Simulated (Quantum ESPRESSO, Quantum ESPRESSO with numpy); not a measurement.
# Band extrema and thermoelectric coefficients of CaS (Oldhamite), part 4 of 4

Aim: where do the bands of CaS (Oldhamite) have their extrema, how heavy are electrons and holes, and what Seebeck coefficient follows?

Quantum ESPRESSO 7.5; DFT PBE, scalar-relativistic, plane waves, GBRV ultrasoft pseudopotentials.

So far, gap on the ground-state mesh (eV): step 2 (a first look on a coarse mesh) 2.35; step 3 (ground state) 2.35.

The database entry behind the starting cell differs from later determinations by our own check (0.1 to 0.3 % short, probably kX units), so it need not match the best structure at ambient conditions.

## 6. Effective masses

Central differences along 13 directions give the curvature at each extremum. Two step lengths are used, which the caption names.

File bands.in:

```
&CONTROL
  verbosity = 'high'
  calculation = 'bands'
  prefix      = 'x'
  outdir      = './tmp'
  pseudo_dir  = './pseudo'
/
&SYSTEM
  nbnd = 16
  ibrav       = 0
  nat         = 2
  ntyp        = 2
  ecutwfc     = 40.0
  ecutrho     = 240.0
  occupations = 'fixed'
/
&ELECTRONS
  diago_full_acc = .true.
  diago_thr_init = 1.0d-9
  conv_thr         = 1.0d-12
  mixing_beta      = 0.7
  electron_maxstep = 100
/
ATOMIC_SPECIES
 Ca     40.0780  Ca.upf
 S      32.0600  S.upf
CELL_PARAMETERS angstrom
     0.000000000    2.843000000    2.843000000
     2.843000000    0.000000000    2.843000000
     2.843000000    2.843000000    0.000000000
ATOMIC_POSITIONS crystal
 Ca     0.000000000   0.000000000   0.000000000
 S      0.500000000   0.500000000   0.500000000
K_POINTS crystal
 106
   0.000000000 -0.500000000 -0.500000000 1
   0.000000000 -0.481900900 -0.481900900 1
   0.018099100 -0.500000000 -0.481900900 1
   0.018099100 -0.481900900 -0.500000000 1
   0.012797996 -0.487202004 -0.474404007 1
  -0.012797996 -0.487202004 -0.500000000 1
   0.012797996 -0.474404007 -0.487202004 1
  -0.012797996 -0.500000000 -0.487202004 1
      [... 98 more points cut here ...]
```

Started as:

```bash
> OMP_NUM_THREADS=1 mpirun -n 4 pw.x -nk 4 -in bands.in > bands.out
```

Output:

```text
[banner, memory and clock lines left out]
Program PWSCF v.7.5

     Atomic positions and unit cell read from directory:
     ./tmp/x.save/

     Message from routine setup:
     using ibrav=0 with symmetry is DISCOURAGED, use correct ibrav instead

     G-vector sticks info

     bravais-lattice index     =            0
     lattice parameter (alat)  =       7.5979  a.u.
     unit-cell volume          =     310.1396 (a.u.)^3
     number of atoms/cell      =            2
     number of atomic types    =            2
     number of electrons       =        16.00
     number of Kohn-Sham states=           16
     kinetic-energy cutoff     =      40.0000  Ry
     charge density cutoff     =     240.0000  Ry
     Exchange-correlation=  SLA  PW   PBX  PBC
                           (   1   4   3   4   0   0   0)

     celldm(1)=   7.597850  celldm(2)=   0.000000  celldm(3)=   0.000000
     celldm(4)=   0.000000  celldm(5)=   0.000000  celldm(6)=   0.000000

     crystal axes: (cart. coord. in units of alat)
               a(1) = (   0.000000   0.707107   0.707107 )
               a(2) = (   0.707107   0.000000   0.707107 )
               a(3) = (   0.707107   0.707107   0.000000 )

     reciprocal axes: (cart. coord. in units 2 pi/alat)
               b(1) = ( -0.707107  0.707107  0.707107 )
               b(2) = (  0.707107 -0.707107  0.707107 )
               b(3) = (  0.707107  0.707107 -0.707107 )

     PseudoPot. # 1 for Ca read from file:
     ./pseudo/Ca.upf
     Pseudo is Ultrasoft + core correction, Zval = 10.0
     Using radial grid of  845 points,  6 beta functions with:
                l(1) =   0
                l(2) =   0
                l(3) =   1
                l(4) =   1
                l(5) =   2
                l(6) =   2
     Q(r) pseudized with  8 coefficients,  rinner =    1.500   1.500   1.500
                                                       1.500   1.500

     PseudoPot. # 2 for S  read from file:
     ./pseudo/S.upf
     Pseudo is Ultrasoft + core correction, Zval =  6.0
     Using radial grid of  907 points,  6 beta functions with:
                l(1) =   0
                l(2) =   0
                l(3) =   1
                l(4) =   1
                l(5) =   2
                l(6) =   2
     Q(r) pseudized with  8 coefficients,  rinner =    1.300   1.300   1.300
                                                       1.300   1.300

     atomic species   valence    mass     pseudopotential
     Ca               10.00    40.07800     Ca( 1.00)
     S                 6.00    32.06000     S ( 1.00)

     48 Sym. Ops., with inversion, found

   Cartesian axes

     site n.     atom                  positions (alat units)
         1        Ca     tau(   1) = (   0.0000000   0.0000000   0.0000000  )
         2        S      tau(   2) = (   0.7071068   0.7071068   0.7071068  )

   Crystallographic axes

     site n.     atom                  positions (cryst. coord.)
         1        Ca     tau(   1) = (  0.0000000  0.0000000  0.0000000  )
         2        S      tau(   2) = (  0.5000000  0.5000000  0.5000000  )

     number of k points=   106
                       cart. coord. in units 2pi/alat
        k(    1) = (  -0.7071068   0.0000000   0.0000000), wk =   0.0188679
        k(    2) = (  -0.6815108   0.0000000  -0.0000000), wk =   0.0188679
        k(    3) = (  -0.7071068   0.0255960  -0.0000000), wk =   0.0188679
        k(    4) = (  -0.7071068   0.0000000   0.0255960), wk =   0.0188679
        k(    5) = (  -0.6890077   0.0180991  -0.0000000), wk =   0.0188679
        k(    6) = (  -0.6890077  -0.0180991   0.0000000), wk =   0.0188679
        [...]

                       cryst. coord.
        k(    1) = (   0.0000000  -0.5000000  -0.5000000), wk =   0.0188679
        k(    2) = (   0.0000000  -0.4819009  -0.4819009), wk =   0.0188679
        k(    3) = (   0.0180991  -0.5000000  -0.4819009), wk =   0.0188679
        k(    4) = (   0.0180991  -0.4819009  -0.5000000), wk =   0.0188679
        k(    5) = (   0.0127980  -0.4872020  -0.4744040), wk =   0.0188679
        k(    6) = (  -0.0127980  -0.4872020  -0.5000000), wk =   0.0188679
        [...]

     Dense  grid:    19579 G-vectors     FFT dimensions: (  40,  40,  40)

     Smooth grid:    10657 G-vectors     FFT dimensions: (  32,  32,  32)

     Dynamical RAM for                 wfc:       0.32 MB

     Dynamical RAM for     wfc (w. buffer):       0.32 MB

     Dynamical RAM for           str. fact:       0.60 MB

     Dynamical RAM for           local pot:       0.00 MB

     Dynamical RAM for          nlocal pot:       0.73 MB

     Dynamical RAM for                qrad:       2.49 MB

     Dynamical RAM for          rho,v,vnew:       2.36 MB

     Dynamical RAM for           G-vectors:       1.20 MB

     Dynamical RAM for          h,s,v(r/c):       0.05 MB

     Dynamical RAM for          <psi|beta>:       0.01 MB

     Dynamical RAM for                 psi:       0.65 MB

     Dynamical RAM for                hpsi:       0.65 MB

     Dynamical RAM for                spsi:       0.65 MB

     Dynamical RAM for      wfcinit/wfcrot:       0.65 MB

     Dynamical RAM for           addusdens:      14.19 MB

     Check: negative core charge=   -0.000001

     The potential is recalculated from file :
     ./tmp/x.save/charge-density

     Starting wfcs are   14 randomized atomic wfcs +    2 random wfcs

     Band Structure Calculation
     Davidson diagonalization with overlap

     Computing kpt #:     1  of    27 on this pool

     Computing kpt #:     2  of    27 on this pool

     Computing kpt #:     3  of    27 on this pool

     Computing kpt #:     4  of    27 on this pool

     Computing kpt #:     5  of    27 on this pool

     Computing kpt #:     6  of    27 on this pool

     Computing kpt #:     7  of    27 on this pool

     Computing kpt #:     8  of    27 on this pool

     Computing kpt #:     9  of    27 on this pool

     Computing kpt #:    10  of    27 on this pool

     Computing kpt #:    11  of    27 on this pool

     Computing kpt #:    12  of    27 on this pool

     Computing kpt #:    13  of    27 on this pool

     Computing kpt #:    14  of    27 on this pool

     Computing kpt #:    15  of    27 on this pool

     Computing kpt #:    16  of    27 on this pool

[...]
Computing kpt #:    20  of    27 on this pool

     Computing kpt #:    21  of    27 on this pool

     Computing kpt #:    22  of    27 on this pool

     Computing kpt #:    23  of    27 on this pool

     Computing kpt #:    24  of    27 on this pool

     Computing kpt #:    25  of    27 on this pool

     Computing kpt #:    26  of    27 on this pool

     Computing kpt #:    27  of    27 on this pool

     ethr =  1.00E-09,  avg # of iterations = 39.5

     End of band structure calculation

          k =-0.7071 0.0000 0.0000 (  1298 PWs)   bands (ev):

   -33.1101 -14.2248 -14.1499 -14.1499  -4.6289   3.7935   5.2688   5.2688
     8.4324  11.6848  12.1226  12.8730  12.8807  12.8807  16.4687  17.9172

          k =-0.6815 0.0000-0.0000 (  1318 PWs)   bands (ev):

   -33.1101 -14.2245 -14.1498 -14.1498  -4.6295   3.7917   5.2701   5.2701
     8.4367  11.6817  12.1269  12.8793  12.8793  12.8804  16.4656  17.9160

          k =-0.7071 0.0256-0.0000 (  1316 PWs)   bands (ev):

   -33.1101 -14.2245 -14.1502 -14.1501  -4.6275   3.7961   5.2577   5.2582
     8.4520  11.6959  12.1402  12.8706  12.8720  12.8808  16.4562  17.8974

          k =-0.7071 0.0000 0.0256 (  1316 PWs)   bands (ev):

   -33.1101 -14.2245 -14.1502 -14.1501  -4.6275   3.7961   5.2577   5.2582
     8.4520  11.6959  12.1402  12.8706  12.8720  12.8808  16.4562  17.8974

     [... levels at further points cut ...]
          k = 0.0111-0.0111-0.0111 (  1363 PWs)   bands (ev):

   -33.1252 -14.1011 -14.1007 -14.1007  -5.2550   6.0650   6.0737   6.0737
    10.2448  10.2478  10.2478  10.2742  10.8439  10.8439  16.9473  19.1205

     XML data file, pseudopotentials, collected wavefunctions
```

It took 5.9 s on 4 MPI ranks of Intel Xeon Platinum 8488C (Sapphire Rapids), shared host; peak memory 0.08 GiB; 23 s of CPU time.

Numbers from this step:

```
gap                             : 2.355 eV
least direct gap at the extrema : 3.164 eV
```

Principal masses from central differences at 0.008 and 0.03 1/Å; none where several bands meet, where no mass tensor could be fitted or where the gap at the point is too small for a parabola; 0.04 and 0.08 1/Å away from Γ, extrapolated to zero step, since the plane-wave count jumps with k. Band extrema:

```csv
band,point,k1,k2,k3,valleys in the zone,degeneracy,E - E_VBM (eV),direct gap there (eV),m1 (m_e),m2 (m_e),m3 (m_e),DOS mass of one valley (m_e),conductivity mass (m_e),non-parabolicity (1/eV)
conduction,X,0,-0.5,-0.5,3,1,2.355,3.164,0.311,0.311,1.42,0.516,0.42,-
valence,Γ,0,0,0,1,3,0,4.166,-,-,-,-,-,-
```

Cartesian directions of the cell. Directional masses, by row:

```csv
band,point,branch from the edge,offset from the edge (eV),m along 100 (m_e),m along 010 (m_e),m along 001 (m_e),m along 110 (m_e),m along 101 (m_e),m along 011 (m_e),m along 111 (m_e)
conduction,X,1,0,1.42,0.311,0.311,0.51,0.51,0.311,0.42
valence,Γ,1,0,1.21,1.21,1.21,1.21,1.21,1.21,0.853
valence,Γ,2,0,1.21,1.21,1.21,0.744,0.744,0.744,0.853
valence,Γ,3,0,0.227,0.227,0.227,0.258,0.258,0.258,0.269
```

The band alignment (eV, zero at the valence-band maximum):

```csv
,energy (eV)
conduction X,2.35
valence Γ,0.00
valence Γ,0.00
valence Γ,0.00
```

The refined gap is 2.355 eV, within a few meV of the value on the ground-state mesh. The valence top is threefold here, which spin–orbit coupling would split.

## 7. Transport from the interpolated bands

Boltzmann transport with one relaxation time: doping only moves the chemical potential, and τ drops out of the Seebeck and Hall coefficients.

This step: DFT PBE, scalar-relativistic, plane waves, GBRV ultrasoft pseudopotentials (Quantum ESPRESSO with numpy post-processing).

This step gave:

- hole density-of-states mass at 300 K: 1.69 m_e, all valleys
- electron density-of-states mass at 300 K: 1.08 m_e, all valleys; rough where light
- gap used: 2.355 eV

Rigid bands, constant relaxation time; rows that the mesh does not resolve are left out; x, y and z agree. Transport, by row, the first 40 of 48 rows:

```csv
T (K),"doping (cm^-3, + holes)",mu - E_VBM (eV),S x (uV/K),sigma/tau x (1/(Ω m s)),kappa_e/tau x (W/(m K s)),S² sigma/tau x (W/(m K² s)),"R_H, B along z (cm³/C)",Lorenz number (1e-8 V²/K²),conductivity mass (m_e),minority/majority carriers,mean S with tau ~ 1/DOS (uV/K)
300,-1.00e21,2.673,-33,5.88e19,4.20e14,6.39e10,-0.0055,2.38,0.48,6.90e-47,-19.2
300,-3.00e20,2.498,-71.4,1.87e19,1.26e14,9.55e10,-0.0183,2.25,0.452,2.00e-43,-47.9
300,-1.00e20,2.417,-131.5,6.38e18,3.94e13,1.10e11,-0.0549,2.06,0.442,1.30e-41,-97.6
300,-3.00e19,2.366,-218.7,1.93e18,1.12e13,9.25e10,-0.183,1.93,0.437,3.30e-40,-176.5
300,-1.00e19,2.331,-308,6.47e17,3.66e12,6.14e10,-0.548,1.88,0.436,3.80e-39,-262.2
300,-3.00e18,2.298,-409.7,1.94e17,1.09e12,3.26e10,-1.83,1.87,0.435,4.60e-38,-362.5
300,-1.00e18,2.269,-503.8,6.48e16,3.62e11,1.64e10,-5.49,1.86,0.435,4.20e-37,-456.1
300,-1.00e17,2.209,-701.9,6.48e15,3.61e10,3.19e9,-54.9,1.86,0.435,4.30e-35,-654.1
300,1.00e17,0.1631,762.6,3.25e15,1.80e10,1.89e9,80.5,1.85,0.868,4.30e-35,710
300,1.00e18,0.1035,564.3,3.24e16,1.80e11,1.03e10,8.05,1.85,0.868,4.30e-37,511.9
300,3.00e18,0.0747,469.9,9.73e16,5.41e11,2.15e10,2.68,1.85,0.869,4.70e-38,417.8
300,1.00e19,0.0425,367.2,3.24e17,1.81e12,4.37e10,0.805,1.86,0.87,4.00e-39,316
300,3.00e19,0.0111,275.5,9.69e17,5.47e12,7.35e10,0.268,1.88,0.873,4.00e-40,226.5
300,1.00e20,-0.0304,181,3.20e18,1.87e13,1.05e11,0.0798,1.95,0.882,2.40e-41,137.7
300,3.00e20,-0.0857,107.4,9.32e18,5.87e13,1.08e11,0.0265,2.1,0.907,9.40e-43,71.9
300,1.00e21,-0.1931,53.4,2.83e19,1.96e14,8.05e10,0.00807,2.31,0.996,4.40e-45,26.7
600,-1.00e21,2.666,-65.1,5.82e19,7.90e14,2.46e11,-0.00551,2.26,0.485,6.80e-24,-39.2
600,-3.00e20,2.483,-128.4,1.84e19,2.27e14,3.04e11,-0.0183,2.05,0.458,7.70e-22,-92.7
600,-1.00e20,2.386,-207,6.26e18,7.21e13,2.68e11,-0.0549,1.92,0.45,1.50e-20,-165.1
600,-3.00e19,2.309,-304.3,1.89e18,2.11e13,1.75e11,-0.183,1.86,0.447,2.20e-19,-259
600,-1.00e19,2.248,-397,6.31e17,6.98e12,9.95e10,-0.549,1.84,0.446,2.20e-18,-350.5
600,-3.00e18,2.185,-500.1,1.90e17,2.09e12,4.74e10,-1.83,1.84,0.446,2.50e-17,-453.1
600,-1.00e18,2.127,-594.6,6.32e16,6.96e11,2.23e10,-5.49,1.84,0.446,2.30e-16,-547.4
600,-1.00e17,2.008,-792.9,6.32e15,6.96e10,3.97e9,-54.9,1.83,0.446,2.30e-14,-745.7
600,1.00e17,0.3839,855,3.05e15,3.32e10,2.23e9,80.5,1.81,0.923,2.30e-14,800.7
600,1.00e18,0.2647,656.6,3.05e16,3.32e11,1.32e10,8.05,1.81,0.923,2.30e-16,602.4
600,3.00e18,0.2077,562,9.15e16,9.95e11,2.89e10,2.68,1.81,0.924,2.50e-17,507.8
600,1.00e19,0.1448,458.6,3.05e17,3.32e12,6.41e10,0.805,1.82,0.924,2.20e-18,404.6
600,3.00e19,0.0859,365,9.12e17,9.99e12,1.22e11,0.268,1.82,0.927,2.40e-19,311.5
600,1.00e20,0.0168,264.7,3.02e18,3.36e13,2.11e11,0.0804,1.86,0.935,1.90e-20,212.7
600,3.00e20,-0.0589,179.2,8.83e18,1.03e14,2.83e11,0.0268,1.94,0.958,1.40e-21,130.1
600,1.00e21,-0.1789,102.2,2.72e19,3.47e14,2.84e11,0.00816,2.12,1.04,4.30e-23,57.7
900,-1.00e21,2.654,-94.5,5.74e19,1.11e15,5.12e11,-0.00552,2.15,0.491,4.50e-16,-60.4
900,-3.00e20,2.457,-170.8,1.81e19,3.19e14,5.28e11,-0.0184,1.96,0.468,1.90e-14,-129.1
900,-1.00e20,2.339,-256,6.12e18,1.03e14,4.01e11,-0.055,1.87,0.461,2.60e-13,-210.4
900,-3.00e19,2.233,-356.1,1.85e18,3.05e13,2.34e11,-0.183,1.84,0.458,3.40e-12,-308.7
900,-1.00e19,2.145,-449.7,6.16e17,1.01e13,1.25e11,-0.55,1.83,0.457,3.20e-11,-401.8
900,-3.00e18,2.05,-553.1,1.85e17,3.04e12,5.66e10,-1.83,1.82,0.457,3.60e-10,-504.9
900,-1.00e18,1.965,-647.6,6.17e16,1.01e12,2.59e10,-5.5,1.82,0.457,3.30e-9,-599.4
900,-1.00e17,1.786,-846,6.17e15,1.01e11,4.42e9,-55,1.82,0.457,3.30e-7,-797.8
```

Mean of the diagonal. Seebeck coefficient against p-type doping:

```csv
p-type doping (cm^-3),300 K (μV/K),600 K (μV/K),900 K (μV/K)
1.0e17,763,855,911
1.0e18,564,657,713
3.0e18,470,562,618
1.0e19,367,459,515
3.0e19,276,365,421
1.0e20,181,265,319
3.0e20,107,179,230
1.0e21,53.4,102,144
```

The density of states has structure finer than the step of the table below, so its rows give means over 0.2 eV, whole bins alone (the curve runs from -1.5 to 3.84 eV). Peaks (eV: height): -1.14: 11.8.

The density of states by energy, zero at the valence-band maximum; means over each step:

```csv
energy (eV),density of states (states/eV/cell)
-1.4,2.50
-1.2,5.55
-1.0,4.67
-0.8,2.79
-0.6,1.36
-0.4,0.764
-0.2,0.394
0.0,0.0761
0.2,0
0.4,0
0.6,0
0.8,0
1.0,0
1.2,0
1.4,0
1.6,0
1.8,0
2.0,0
2.2,0
2.4,0.0676
2.6,0.192
2.8,0.284
3.0,0.370
3.2,0.460
3.4,0.561
3.6,0.663
```

Settings: bands on 20×20×20 points, 1607 star functions (5 a point), sums on 120×120×120; no shift of the gap.

The thermal density-of-states mass of electrons, 1.1 mₑ, agrees with 1.1 mₑ from the curvature and the valley count.

## 8. What came out

| Quantity | Value |
| --- | --- |
| gap | 2.355 eV, indirect |
| valence-band maximum | Γ |
| conduction-band minimum | X |
| electron masses (mₑ) | 0.311, 0.311, 1.42 |
| electron valleys | 3 |
| hole masses along [100], from the top branch down (mₑ) | 1.21, 1.21, 0.227 |
| hole masses along [111], from the top branch down (mₑ) | 0.853, 0.853, 0.269 |
| Seebeck coefficient at 300 K, n-type 1e19 cm⁻³ (x, y, z) | -308, -308, -308 µV/K |
| Seebeck coefficient at 300 K, p-type 1e19 cm⁻³ (x, y, z) | 367, 367, 367 µV/K |

CaS (Oldhamite) has an indirect gap of 2.35 eV at this level, from Γ to X, with conductivity masses of 0.42 mₑ (from the curvature) for electrons and 0.87 mₑ (thermal average) for holes. The conduction valley is strongly anisotropic: its heaviest mass is 4.6 times its lightest. The valence top is 3-fold degenerate, so holes have several branches whose masses depend on direction. At 1e20 cm⁻³ and 300 K the power factor over τ is about equal for electrons and holes. Between 1e17 and 1e18 cm⁻³ the Seebeck coefficient of holes falls by 198 µV/K, the (k/e) ln 10 = 198 µV/K a decade of a non-degenerate gas. Semilocal functionals usually give gaps that are too small, and light masses that are too light along with them. Without spin–orbit coupling the valence top is threefold; the coupling would split off one band and change the heavy-hole masses.

[Launcher and loader lines and one remark on files are left out of these logs.]

[Logs are printed without paths, hosts, clocks, repeated set-up lines and the standing remarks that a program may print on its own settings, such as how far it seeks lower states.]

[Hosts, paths, dates, database ids (printed as entryN), source tags and the programs' standing remarks are cut or masked in the printed files.]
